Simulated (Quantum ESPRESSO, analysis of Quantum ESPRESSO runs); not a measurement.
**Reproducing a measured local vibrational mode: U centre (hydride ion on a halide site) in NaI (Quantum ESPRESSO)**

How near does this set-up come to the measured local vibrational mode? Subject: U centre (hydride ion on a halide site) in NaI. Set-up: PBE, GBRV 1.5 PBE, 32-site cell, PBE lattice, k: 2x2x2 shifted, with the key ENCUT. The model is a cell of 32 host atoms with 1 I taken out and 1 H put in. The frequencies come from force constants among the defect atom and its neighbours, with the masses of the isotopes named.

**The experiment.** Threefold local mode of H-: 426.8 cm⁻¹, by infrared absorption (4.2-77 K) (quoted in “Electronic Absorption and Internal and External Vibrational Data of Atomic and Molecular Ions Doped in Alkali Halide Crystals (NSRDS-NBS 52)”, 1974, S. C. Jain, A. V. R. Warrier, S. K. Agarwal, quoting earlier work (1969)). Threefold local mode of D-: 318.5 cm⁻¹, by infrared absorption (4.2-77 K) (quoted in “Electronic Absorption and Internal and External Vibrational Data of Atomic and Molecular Ions Doped in Alkali Halide Crystals (NSRDS-NBS 52)”, 1974, S. C. Jain, A. V. R. Warrier, S. K. Agarwal, quoting earlier work (1969)).

Program: Quantum ESPRESSO 7.5. Level of theory: Quantum ESPRESSO plane-wave DFT, PBE, GBRV 1.5 PBE potentials; relaxation of all atoms of a defect supercell. Results are calculated unless marked as measured.

### Step 1. The starting structure

The cell holds 32 atoms: 16 Na, 15 I and 1 H. Its edges and angles: a = 11.316 Å, b = 11.316 Å, c = 11.316 Å, α = 109.5°, β = 109.5°, γ = 109.5°. It derives from NaI (space group Fm-3m). Nearest the centre at fractional (0.500, 0.500, 0.500): H27 at 0.00 Å, Na10 at 3.27 Å, Na7 at 3.27 Å, Na6 at 3.27 Å, Na16 at 3.27 Å, Na12 at 3.27 Å, Na15 at 3.27 Å, I28 at 4.62 Å.

The host's primitive cell comes from a first run (Quantum ESPRESSO plane-wave DFT, PBE, GBRV 1.5 PBE potentials; relaxation of cell and atoms of a defect-free cell): vectors of 4.620, 4.620 and 4.620 Å. That is 34.86 Å³ an atom, 2.8 % over the diffraction cell's volume. The supercell is built on it.

### Step 2. Relaxation, charge 0

Every later number rests on the structure around the defect, so the atoms are relaxed at the host's lattice first.

pw.in reads:

```
&CONTROL
  calculation = 'relax'
  prefix = 'pwscf'
  outdir = './tmp'
  pseudo_dir = './pseudo'
  tprnfor = .true.
  disk_io = 'low'
  nstep = 70
  forc_conv_thr = 0.00039
  etot_conv_thr = 0.0001
/
&SYSTEM
  ibrav = 0
  nat = 32
  ntyp = 3
  ecutwfc = 45
  ecutrho = 360
  nbnd = 129
  occupations = 'smearing'
  smearing = 'fd'
  degauss = 0.00073499
  ENCUT = 1
/
&ELECTRONS
  conv_thr = 3d-08
  electron_maxstep = 100
  mixing_beta = 0.5
/
&IONS
  ion_dynamics = 'bfgs'
/
ATOMIC_SPECIES
Na    22.9898 na_pbe_v1.5.uspp.F.UPF
I    126.9045 i_pbe_v1.uspp.F.UPF
H      1.0080 h_pbe_v1.4.uspp.F.UPF
CELL_PARAMETERS angstrom
  -6.5333657208    6.5333657208    6.5333657208
   6.5333657208   -6.5333657208    6.5333657208
   6.5333657208    6.5333657208   -6.5333657208
ATOMIC_POSITIONS crystal
Na     0.0000000000    0.0000000000    0.0000000000
Na     0.0000000000    0.2500000000    0.7500000000
Na     0.0000000000    0.5000000000    0.5000000000
Na     0.0000000000    0.7500000000    0.2500000000
Na     0.2500000000    0.0000000000    0.7500000000
Na     0.2500000000    0.2500000000    0.5000000000
Na     0.2500000000    0.5000000000    0.2500000000
Na     0.2500000000    0.7500000000    0.0000000000
Na     0.5000000000    0.0000000000    0.5000000000
Na     0.5000000000    0.2500000000    0.2500000000
Na     0.5000000000    0.5000000000    0.0000000000
Na     0.5000000000    0.7500000000    0.7500000000
Na     0.7500000000    0.0000000000    0.2500000000
Na     0.7500000000    0.2500000000    0.0000000000
Na     0.7500000000    0.5000000000    0.7500000000
Na     0.7500000000    0.7500000000    0.5000000000
I      0.0000000000    0.0000000000    0.5000000000
I      0.0000000000    0.2500000000    0.2500000000
I      0.0000000000    0.5000000000    0.0000000000
I      0.0000000000    0.7500000000    0.7500000000
I      0.2500000000    0.0000000000    0.2500000000
I      0.2500000000    0.2500000000    0.0000000000
I      0.2500000000    0.5000000000    0.7500000000
I      0.2500000000    0.7500000000    0.5000000000
I      0.5000000000    0.0000000000    0.0000000000
I      0.5000000000    0.2500000000    0.7500000000
H      0.5000000000    0.5000000000    0.5000000000
I      0.5000000000    0.7500000000    0.2500000000
I      0.7500000000    0.0000000000    0.7500000000
I      0.7500000000    0.2500000000    0.5000000000
I      0.7500000000    0.5000000000    0.2500000000
I      0.7500000000    0.7500000000    0.0000000000
K_POINTS automatic
2 2 2 1 1 1
```

On the command line:

```bash
OMP_NUM_THREADS=1 mpirun -n 4 pw.x -nk 2 -in pw.in > pw.out
```

The program printed:

```text
This program is part of the open-source Quantum ESPRESSO suite
     for quantum simulation of materials; please cite
         "P. Giannozzi et al., J. Phys.:Condens. Matter 21 395502 (2009);
         "P. Giannozzi et al., J. Phys.:Condens. Matter 29 465901 (2017);
         "P. Giannozzi et al., J. Chem. Phys. 152 154105 (2020);
          URL
     in publications or presentations arising from this work. More details at

 %%%%%%%%%%%%%%%%%%%%%%%%%%%%%%%%%%%%%%%%%%%%%%%%%%%%%%%%%%%%%%%%%%%%%%%%%%%%%%
     Error in routine  read_namelists (1):
      bad line in namelist &system: "  ENCUT = 1" (error could be in the previous line)
 %%%%%%%%%%%%%%%%%%%%%%%%%%%%%%%%%%%%%%%%%%%%%%%%%%%%%%%%%%%%%%%%%%%%%%%%%%%%%%

     stopping ...
```

Elapsed: 0.54 s, on 4 MPI ranks of Arm Neoverse N1, shared host; peak memory 0.07 GiB.

The input was rejected at the start.

The program's message: “Error in routine  read_namelists (1): bad line in namelist &system: "  ENCUT = 1" (error could be in the previous line)”

### Step 3. Outcome

The local vibrational mode was not obtained, because the step “relaxation, charge 0” was refused by the program; the cause lies in the set-up: ENCUT is no key of this program.

[Logs are printed without paths, hosts, clocks, repeated set-up lines and the standing remarks that a program may print on its own settings, such as how far it seeks lower states.]

[Hosts, paths, dates, database ids (printed as entryN), source tags and the programs' standing remarks are cut or masked in the printed files.]

[For some hosts the program warned that the k-mesh of the response run may be too coarse for force constants and the static dielectric constant; such warnings are not shown here.]
